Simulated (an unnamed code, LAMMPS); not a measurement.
# A ladder of settings on liquid (Rb,Cs)F at 1080 K (72 atoms)

One fixed geometry of liquid (Rb,Cs)F at 1080 K (72 atoms) is solved on a ladder of settings.

Main program and level: unnamed code; Kohn-Sham DFT, PBE, PAW (set soft_2), plane waves.

## 1. Set-up

The cell holds 72 atoms: 18 Rb, 18 Cs and 36 F. Cell: a = 13.624 Å, b = 13.624 Å, c = 13.624 Å, α = 90.0°, β = 90.0°, γ = 90.0°. 72 atoms (18 Rb, 18 Cs, 36 F) placed at random at 3.03 g/cm³, melted at 1800 K for 10 ps at fixed volume with the Lennard-Jones and Coulomb ion parameters for SPC/E (Joung and Cheatham, J. Phys. Chem. B 112, 9020 (2008)), full charges. Snapshot at the end of a hold of 20 ps at 1080 K and fixed volume.

Limits known from the start: The network of bonds at the start is that of the classical potential that made the cell, and needn't be the one that DFT or experiment would give. The ion parameters were fitted for water, not for melts, so the starting structure of this cell may lie well off the real melt's. Sampling is at Γ alone, for a cell whose shortest periodic width is 14 Å. The levels lack spin–orbit coupling, which is large for the heavy elements here.

## 2. Making the structure

A classical potential supplies the starting structure, since it reaches far longer times than DFT.

This step: classical MD, Lennard-Jones and Coulomb ion parameters for SPC/E (Joung and Cheatham, J. Phys. Chem. B 112, 9020 (2008)), full charges (LAMMPS 22 Jul 2025 - Update 4).

The input, in.lmp:

```
# melt-quench of Rb18Cs18F36
units metal
atom_style charge
boundary p p p
region box block 0 13.6243 0 13.6243 0 13.6243
create_box 3 box
mass 1 85.4678   # Rb
mass 2 132.9055   # Cs
mass 3 18.9984   # F
create_atoms 1 random 18 825470 NULL overlap 2.2 maxtry 2000
create_atoms 2 random 18 825477 NULL overlap 2.2 maxtry 2000
create_atoms 3 random 36 825484 NULL overlap 2.2 maxtry 2000
pair_style lj/cut/coul/long 9.0
pair_modify mix arithmetic tail yes
pair_coeff 1 1 0.019302 3.0950   # Rb
pair_coeff 2 2 0.003897 3.6010   # Cs
pair_coeff 3 3 0.000321 4.0215   # F
set type 1 charge 1
set type 2 charge 1
set type 3 charge -1
kspace_style pppm 1.0e-4
neigh_modify delay 0 every 1 check yes
thermo_style custom step time temp pe press density
thermo_modify norm yes
timestep 0.002
thermo 100
min_style cg
minimize 1e-4 1e-4 200 2000
reset_timestep 0
velocity all create 1800 825471 mom yes dist gaussian
fix lim all nve/limit 0.05
fix lan all langevin 1800 1800 0.2 825472 zero yes
thermo 500
run 1000 post no
# [... 10 lines left out ...]
compute msd all msd com yes
thermo 2500
fix md all nvt temp 1080 1080 0.2
run 10000 post no
print "== T1080: mean square displacement over the hold $(c_msd[4]:%.2f) A^2"
unfix md
uncompute msd
write_dump all custom T1080.dump id type xs ys zs modify sort id
```

On the command line:

```console
$ lmp -in in.lmp -log none -nocite
```

Numbers of over 12 decimals in the logs are rounded to 6 here.

Output:

```text
LAMMPS (22 Jul 2025 - Update 4)
Created orthogonal box = (0 0 0) to (13.6243 13.6243 13.6243)
Created 18 atoms
Created 18 atoms
Created 36 atoms
PPPM initialization ...
  G vector (1/distance) = 0.30603845
  grid = 9 9 9
  estimated relative force accuracy = 8.0578003e-05
   Step          Time           Temp          PotEng         Press         Density
         0   0              0             -0.59591161     143507.82      3.0300259
        95   0.19           0             -3.8905976     -11620.127      3.0300259
Loop for 95 steps with 72 atoms
Minimization stats:
  Stopping criterion = energy tolerance
  Energy initial, next-to-last, final =
    -0.595911613460685  -3.89025413873932  -3.89059764015824
  Force two-norm initial, final = 81.542624 0.41745945
  Iterations, force evaluations = 95 113
   Step          Time           Temp          PotEng         Press         Density
         0   0              1800          -3.8905976     -4643.0745      3.0300259
       500   1              1603.6172     -3.7059152      2854.2791      3.0300259
      1000   2              1710.8096     -3.6823011      1741.5823      3.0300259
Loop for 1000 steps with 72 atoms
   Step          Time           Temp          PotEng         Press         Density
      1000   2              1710.8096     -3.6823011      1741.5823      3.0300259
      1666   3.332          1856.9503     -3.6858239     -761.17943      3.0300259
      2499   4.998          1807.2386     -3.661595       7392.9162      3.0300259
      3332   6.664          2035.501      -3.6396177     -2929.3122      3.0300259
      4165   8.33           2147.415      -3.6432483      2349.4304      3.0300259
      4998   9.996          1672.968      -3.6288542      7723.2013      3.0300259
      5831   11.662         1885.9729     -3.6909475      591.183        3.0300259
[... 1 line left out ...]
Loop for 5000 steps with 72 atoms
   Step          Time           Temp          PotEng         Press         Density
[... 5 lines left out ...]
Loop for 2500 steps with 72 atoms
   Step          Time           Temp          PotEng         Press         Density
[... 2 lines left out ...]
     12500   25             1122.8107     -3.7706151     -3941.0287      3.0300259
     15000   30             1075.3891     -3.7546273     -6528.0334      3.0300259
     17500   35             1055.1775     -3.7567178     -1982.4193      3.0300259
     18500   37             1039.4106     -3.7452479     -7508.1123      3.0300259
Loop for 10000 steps with 72 atoms
== T1080: mean square displacement over the hold 31.50 A^2
```

## 3. Plane-wave single point

The first run fixes the reference, at a cutoff of 420 eV.

The input, input.yaml:

```yaml
crystal:
  lattice:
    - [13.6243, 0.0, 0.0]
    - [0.0, 13.6243, 0.0]
    - [0.0, 0.0, 13.6243]
  atoms:
    - { symbol: Rb, position: [0.79969, 0.48511, 0.5934] }
    - { symbol: Rb, position: [0.39293, 0.5462, 0.56421] }
    - { symbol: Rb, position: [0.53511, 0.96559, 0.34883] }
    - { symbol: Rb, position: [0.87856, 0.14152, 0.00046] }
    - { symbol: Rb, position: [0.51189, 0.31791, 0.7461] }
    - { symbol: Rb, position: [0.66286, 0.5998, 0.28344] }
    - { symbol: Rb, position: [0.6565, 0.34332, 0.45147] }
    - { symbol: Rb, position: [0.26027, 0.038, 0.23796] }
    - { symbol: Rb, position: [0.76521, 0.84416, 0.12381] }
    - { symbol: Rb, position: [0.638, 0.42687, 0.03979] }
    - { symbol: Rb, position: [0.7396, 0.13548, 0.30349] }
    - { symbol: Rb, position: [0.27285, 0.2784, 0.11527] }
    - { symbol: Rb, position: [0.97892, 0.32144, 0.17959] }
    - { symbol: Rb, position: [0.3303, 0.10228, 0.5804] }
    - { symbol: Rb, position: [0.43952, 0.56478, 0.87489] }
    - { symbol: Rb, position: [0.95205, 0.24296, 0.55423] }
    - { symbol: Rb, position: [0.97382, 0.54437, 0.42976] }
    - { symbol: Rb, position: [0.85306, 0.36065, 0.81457] }
    - { symbol: Cs, position: [0.22156, 0.34122, 0.49322] }
    - { symbol: Cs, position: [0.16358, 0.35849, 0.76129] }
    - { symbol: Cs, position: [0.29474, 0.11783, 0.88784] }
    - { symbol: Cs, position: [0.90605, 0.57601, 0.03037] }
    - { symbol: Cs, position: [0.08065, 0.61048, 0.63062] }
    - { symbol: Cs, position: [0.12182, 0.95911, 0.61857] }
    - { symbol: Cs, position: [0.50504, 0.80507, 0.00742] }
    - { symbol: Cs, position: [0.9319, 0.78628, 0.80904] }
    - { symbol: Cs, position: [0.0643, 0.72007, 0.22247] }
    - { symbol: Cs, position: [0.6672, 0.67792, 0.78371] }
    - { symbol: Cs, position: [0.55315, 0.15053, 7.0e-05] }
    - { symbol: Cs, position: [0.78542, 0.83064, 0.48876] }
    - { symbol: Cs, position: [0.46236, 0.27686, 0.30791] }
    - { symbol: Cs, position: [0.08686, 0.94051, 0.99117] }
    - { symbol: Cs, position: [0.69001, 0.09786, 0.6252] }
    - { symbol: Cs, position: [0.41326, 0.6938, 0.26354] }
    - { symbol: Cs, position: [0.22253, 0.5992, 0.97798] }
    - { symbol: Cs, position: [0.44422, 0.89603, 0.67576] }
    - { symbol: F, position: [0.60773, 0.79959, 0.27215] }
    - { symbol: F, position: [0.14252, 0.23396, 0.9273] }
    - { symbol: F, position: [0.87713, 0.647, 0.22386] }
    - { symbol: F, position: [0.18842, 0.91164, 0.80188] }
    - { symbol: F, position: [0.24226, 0.82862, 0.1641] }
    - { symbol: F, position: [0.15843, 0.42852, 0.1392] }
    - { symbol: F, position: [0.71051, 0.26326, 0.90586] }
    - { symbol: F, position: [0.67768, 0.02806, 0.12249] }
    - { symbol: F, position: [0.2757, 0.21964, 0.31478] }
    - { symbol: F, position: [0.00459, 0.42173, 0.63023] }
    - { symbol: F, position: [0.88696, 0.94804, 0.96852] }
    - { symbol: F, position: [0.35675, 0.93132, 0.49522] }
    - { symbol: F, position: [0.66986, 0.89398, 0.62772] }
    - { symbol: F, position: [0.32848, 0.29676, 0.65899] }
    - { symbol: F, position: [0.58749, 0.14122, 0.41983] }
    - { symbol: F, position: [0.85256, 0.37613, 0.44078] }
    - { symbol: F, position: [0.86106, 0.61237, 0.73823] }
    - { symbol: F, position: [0.38347, 0.09674, 0.0752] }
    - { symbol: F, position: [0.74015, 0.30914, 0.64515] }
    - { symbol: F, position: [0.99733, 0.11516, 0.21335] }
    - { symbol: F, position: [0.14225, 0.153, 0.56203] }
    - { symbol: F, position: [0.44115, 0.33365, 0.9657] }
    - { symbol: F, position: [0.41263, 0.63734, 0.04964] }
    - { symbol: F, position: [0.77558, 0.63163, 0.44563] }
    - { symbol: F, position: [0.91451, 0.37212, 0.00048] }
    - { symbol: F, position: [0.27169, 0.52642, 0.78087] }
    - { symbol: F, position: [0.03766, 0.72806, 0.99326] }
    - { symbol: F, position: [0.01826, 0.79452, 0.6087] }
    - { symbol: F, position: [0.48915, 0.11946, 0.74552] }
    - { symbol: F, position: [0.20173, 0.54733, 0.47933] }
    - { symbol: F, position: [0.80169, 0.03772, 0.46059] }
    - { symbol: F, position: [0.71174, 0.67654, 0.00072] }
    - { symbol: F, position: [0.47271, 0.74974, 0.81085] }
    - { symbol: F, position: [0.62318, 0.3369, 0.22746] }
    - { symbol: F, position: [0.55457, 0.54087, 0.69638] }
    - { symbol: F, position: [0.49918, 0.49686, 0.3843] }
kpoints:
  mp_grid: { grid: [1, 1, 1] }
hamiltonian:
  xc: pbe
scf:
  occupations: { method: fixed }
output:
  forces: true
  stress: true
  populations: true
  dos:
    method: { smearing: { sigma: 0.08 } }
    de: 0.1
    projected: { site_lists: { Cs: [Cs], F: [F], Rb: [Rb] } }
  eigenvalues: true
  write_density: true
  write_potential: true
  volumetric_format: npy
  elf: true
```

On the command line:

```console
$ dft run input.yaml --threads 4 --pin off --max-ram 8192MiB --backend cpu --events-out ev --progress --plain --runs-dir out
```

Output:

```text
Engine: dft, x86_64-unknown-linux-gnu
Pseudopotentials: kind: paw
Pseudopotential: Rb, paw, valence charge 9, recommended cutoff 420 eV (normal), Rb.paw
Pseudopotential: Cs, paw, valence charge 9, recommended cutoff 420 eV (normal), Cs.paw
Pseudopotential: F, paw, valence charge 7, recommended cutoff 420 eV (normal), F.paw
[... 5 lines on functional and potentials left out ...]
Crystal: 72 atoms, lattice volume = 2528.964 Å³
Basis set: ecut = 420 eV, 49509 PW (Γ), exchange–correlation on 192×192×192 points (8 copies of the dense FFT grid, shifted against one another)
Bands: 360, of which v1, the nominal top of the filled ones, is band 288 counted from 1 (287 counted from 0)
Symmetry: 1 space group operations
Space group: P1 (ITA 1), of the structure as read, at distance tolerance 1.4e-4 Å
k-points: 1
[... 7 lines on functional and potentials left out ...]
Initial density: superposition of atomic densities (neutral atoms: chi_scale 0, normalization atom), corrected by the library's trained network
Initial wavefunctions: pseudopotential atomic-orbital guess
Functional: x = pbe(κ = 0.804, μ = 0.219515), c = pbe(β = 0.066725)
SCF iter   1: F=—  HF=-190062.597581 eV  |F-HF|=—  |Δ(HF+E_count)|=         —  Δρ=1.22e-3  dr2=7.24e-2  ethr=1.77e-3  ⟨swp⟩=5.0  Hψ=1286  notcnv=0  defer=70
preconditioner: auto → Resta (q_TF=auto, 2.132 Å⁻¹)  ε∞=3.1  [insulator: Δε(μ)=3.271 eV  Ē_g=10.575 eV  n_scr=436 (ndim 8)  ℏωp=15.3 eV  f_vac=0.278  ε∞_Penn≈3.1]
SCF iter   2: F=—  HF=-190062.587003 eV  |F-HF|=—  |Δ(HF+E_count)|=   1.06e-2  Δρ=7.23e-4  dr2=2.12e-2  ethr=1.26e-5  ⟨swp⟩=3.0  Hψ=687  notcnv=0  defer=70
SCF iter   3: F=—  HF=-190062.585931 eV  |F-HF|=—  |Δ(HF+E_count)|=   1.07e-3  Δρ=4.12e-4  dr2=8.42e-3  ethr=3.69e-6  ⟨swp⟩=2.0  Hψ=539  notcnv=0  defer=70
SCF iter   4: F=—  HF=-190062.584499 eV  |F-HF|=—  |Δ(HF+E_count)|=   1.43e-3  Δρ=1.37e-4  dr2=7.97e-4  ethr=1.46e-6  ⟨swp⟩=2.0  Hψ=521  notcnv=0  defer=70
SCF iter   5: F=—  HF=-190062.584449 eV  |F-HF|=—  |Δ(HF+E_count)|=   4.92e-5  Δρ=1.05e-4  dr2=2.18e-4  ethr=1.38e-7  ⟨swp⟩=2.0  Hψ=539  notcnv=0  defer=70
SCF iter   6: F=—  HF=-190062.584476 eV  |F-HF|=—  |Δ(HF+E_count)|=   2.63e-5  Δρ=4.08e-5  dr2=3.47e-5  ethr=3.78e-8  ⟨swp⟩=2.0  Hψ=553  notcnv=0  defer=68
SCF iter   7: F=—  HF=-190062.584712 eV  |F-HF|=—  |Δ(HF+E_count)|=   2.37e-4  Δρ=9.44e-6  dr2=3.14e-6  ethr=6.02e-9  ⟨swp⟩=2.0  Hψ=602  notcnv=0  defer=66
SCF iter   8: F=—  HF=-190062.584713 eV  |F-HF|=—  |Δ(HF+E_count)|=   8.80e-7  Δρ=9.32e-6  dr2=1.62e-6  ethr=5.45e-10  ⟨swp⟩=2.0  Hψ=558  notcnv=0  defer=67
SCF iter   9: F=-190062.584713 eV  HF=-190062.584713 eV  |F-HF|=6.46e-9  |Δ(HF+E_count)|=   3.07e-7  Δρ=1.52e-6  dr2=8.15e-8  ethr=1.74e-11  ⟨swp⟩=21.0  Hψ=3985  notcnv=0
SCF 1 converged in 9 iterations: F = -190062.584713 eV  dr2 = 8.15e-8
  greatest PAW one-centre occupation: 0.973 electrons in one spin orbital (limit 2), on the Rb atom at site 14 (counted from 0), in its partial waves of l = 0
WARN: The input density's exchange-correlation potential varies sharply where the density is thin. Do not read a vacuum level from v_tot or v_xc, or from such a field of the output density. On a cell that repeats whose density bears no net charge and no dipole along the vacuum's axis use v_es (v_loc + v_h of the components); [...]
SCF converged after 9 iterations
Free energy (F): -190062.584713 eV
Harris-Foulkes:  -190062.584713 eV  (|F-HF|=6.46e-9)
Internal energy: -190062.584713 eV  (E = F + TS)
E sigma→0 (E₀):  -190062.584713 eV
Fermi energy:    1.219906 eV
--- Per-component energies (eV) ---
  E_band       = -4292.226197
  E_kinetic    = 13476.835510
  E_local      = -48111.672193  (includes V_loc(G=0)·N_el)
  E_nonlocal   = 6293.202243
  E_hartree    = 17962.472991
  E_xc         = -8405.403098
  E_vxc        = -8477.928945  (∫ρ·V_xc dr)
  E_paw        = -145528.392319  (= ΣΔE_a)
  E_vpaw       = -3397.682890  (= ΣTr[D̂ρ^β])
  E_aug_tail   = 0.073786  (compensation charges beyond the density's cutoff)
  E_ewald      = -25749.701631
  E_smearing   = -0.000000  (= −TS)
  E_closure    = 0.000000  (closes the sum)
  Σ components = -190062.584713   (vs F -190062.584713, Δ=0.00e0)
--- Forces (eV/Å), atoms counted from 1 ---
  atom   1  Rb    -0.18190271     0.62527484     0.30548068
  atom   2  Rb     0.21352618     0.03058357     0.14631584
  atom   3  Rb    -0.00216870    -0.14830959     0.17983552
  atom   4  Rb    -0.25093501    -0.05954577     0.17976020
  atom   5  Rb     0.04398370    -0.11836255     0.23534345
  atom   6  Rb     0.54451463     0.06458778     0.40214711
  atom   7  Rb     0.11827946     0.13956431    -0.03976548
  atom   8  Rb    -0.28481467    -0.21703951    -0.06806416
  atom   9  Rb     0.06821939     0.12872376    -0.13552219
  atom  10  Rb    -0.14520324    -0.51984734     0.01383851
  atom  11  Rb     0.54861606    -0.17699611    -0.40157516
  atom  12  Rb    -0.17069802     0.31592071    -0.45204948
  atom  13  Rb     0.51659510    -0.14021151    -0.06160616
  atom  14  Rb     0.27968845     0.67413276     0.01816722
[...]
atom  71  F     -0.25247719    -0.51461684    -0.02315296
  atom  72  F     -0.01949516     0.06117285     0.13463939
  max |Σ_I F_I| component: 7.73e-5 eV/Å
--- Stress (GPa, compression-positive) ---
       -0.316384       0.213321      -0.043807
        0.213321      -0.492142       0.221239
       -0.043807       0.221239      -0.591824
  P = ⅓ Tr σ = -0.4668 GPa (-4.668 kbar)
--- Band table (eV) ---
  k-point 0: bands = ["-24.9216", "-24.7416", "-24.5182", "-24.2986", [... 344 levels ...], "8.0691", "8.0870", "8.1226", "8.1426", "8.1653", "8.1943", "8.1982", "8.2484", "8.2639", "8.2874", "8.3289", "8.3598"]
--- Löwdin populations: 72 sites ---
  site symbol       q [e]
     0     Rb      8.1313
     1     Rb      8.1221
     2     Rb      8.1226
[...]
71      F      7.7909
  spilling = 0.006526 (of n_electrons = 576.000000)
```

It took 20 s on 4 threads of AMD EPYC 9R45, shared host; peak memory 2.9 GiB; 71 s of CPU time.

In the SCF lines HF is the Harris–Foulkes energy and dr2 the Hartree energy of the density residual, in eV; the loop may stop once dr2 is under the threshold and the program's other checks hold. Hψ counts applications of the Hamiltonian.

The program notes that the exchange-correlation potential is rough where the density is thin.

Read from the output:

| Property | Result |
| --- | --- |
| free energy | -190062.5847 eV |
| free energy per atom | -2639.7581 eV/atom |
| SCF cycles | 9 |
| pressure | -0.4668 GPa |
| r.m.s. force component | 0.2777 eV/Å |
| longest force | 1.158 eV/Å |
| Fermi energy | 1.22 eV |
| gap (highest filled to lowest empty level) | 3.213 eV |
| spilling of the projection | 0.006526 |

The r.m.s. force component of 0.28 eV/Å and the pressure of -0.47 GPa set the scale for the differences below.

## 4. Functional r2SCAN (500 eV)

The meta-GGA r2SCAN uses the kinetic energy density as well as the density and its gradient. Besides, the cutoff goes from 420 to 500 eV.

This step: Kohn-Sham DFT, r2SCAN, PAW (set soft_2), plane waves (unnamed code).

input.yaml, the sections that differ from step 3:

```yaml
hamiltonian:
  xc: r2scan
output:
  forces: true
  stress: true
  populations: intrinsic
  dos:
    method: { smearing: { sigma: 0.08 } }
    de: 0.1
    projected: { site_lists: { Cs: [Cs], F: [F], Rb: [Rb] } }
  eigenvalues: true
# crystal, kpoints, scf: as in step 3
```

Output:

```text
[...]
Crystal: 72 atoms, lattice volume = 2528.964 Å³
Basis set: ecut = 500 eV, 64229 PW (Γ), exchange–correlation on 400×400×400 points (64 copies of the dense FFT grid, shifted against one another)
Bands: 360, of which v1, the nominal top of the filled ones, is band 288 counted from 1 (287 counted from 0)
Symmetry: 1 space group operations
[...]
k-points: 1
[...]
SCF iter   1: F=—  HF=-190583.737996 eV  |F-HF|=—  |Δ(HF+E_count)|=         —  Δρ=6.65e-3  dr2=1.20e0  dr2_τ=9.46e-1  ethr=1.77e-3  ⟨swp⟩=5.0  Hψ=1297  notcnv=0  defer=67
[...]
SCF iter   9: F=—  HF=-190585.111715 eV  |F-HF|=—  |Δ(HF+E_count)|=   2.45e-6  Δρ=2.74e-6  dr2=3.06e-7  dr2_τ=1.68e-8  ethr=7.99e-10  ⟨swp⟩=2.0  Hψ=564  notcnv=0  defer=70
SCF iter  10: F=-190585.111716 eV  HF=-190585.111716 eV  |F-HF|=7.86e-8  |Δ(HF+E_count)|=   1.36e-6  Δρ=1.25e-6  dr2=4.10e-8  dr2_τ=2.20e-9  ethr=1.74e-11  ⟨swp⟩=22.0  Hψ=2657  notcnv=0
SCF 1 converged in 10 iterations: F = -190585.111716 eV  dr2 = 4.10e-8
[...]
SCF converged after 10 iterations
Free energy (F): -190585.111716 eV
[...]
Internal energy: -190585.111716 eV  (E = F + TS)
E sigma→0 (E₀):  -190585.111716 eV
Fermi energy:    0.840291 eV
[...]
Σ components = -190585.111716   (vs F -190585.111716, Δ=0.00e0)
--- Forces (eV/Å), atoms counted from 1 ---
  atom   1  Rb    -0.12918832     0.60213246     0.29338531
  atom   2  Rb     0.19481164    -0.01818785     0.16521494
  atom   3  Rb     0.03819373    -0.13460870     0.19223656
  atom   4  Rb    -0.25550254    -0.04528458     0.20237663
[...]
atom  72  F      0.00574391     0.04313563     0.13121197
  max |Σ_I F_I| component: 1.20e-4 eV/Å
--- Stress (GPa, compression-positive) ---
       -0.985462       0.218602      -0.048120
        0.218602      -1.166527       0.222900
       -0.048120       0.222900      -1.253300
  P = ⅓ Tr σ = -1.1351 GPa (-11.351 kbar)
--- Band table (eV) ---
[...]
--- intrinsic populations: 72 sites ---
  site symbol       q [e]
     0     Rb      8.1265
     1     Rb      8.1106
     2     Rb      8.1101
[...]
71      F      7.8936
  spilling = 0.000000 (of n_electrons = 576.000000)
```

The job ended after 40 s (4 threads; peak memory 6.1 GiB; 2.5 min of CPU time).

Forces differ from the reference by 27 meV/Å r.m.s., 9.7 % of their size; the pressure by -0.67 GPa and the gap by +0.66 eV. It took 40 s and 10 cycles; the reference's time can't be set against it, since the two runs asked for unlike analyses.

(Part 1 of 3 ends here.)

[Logs are printed without paths, hosts, clocks, repeated set-up lines and the standing remarks that a program may print on its own settings, such as how far it seeks lower states.]

[Hosts, paths, dates, database ids (printed as entryN), source tags and the programs' standing remarks are cut or masked in the printed files.]
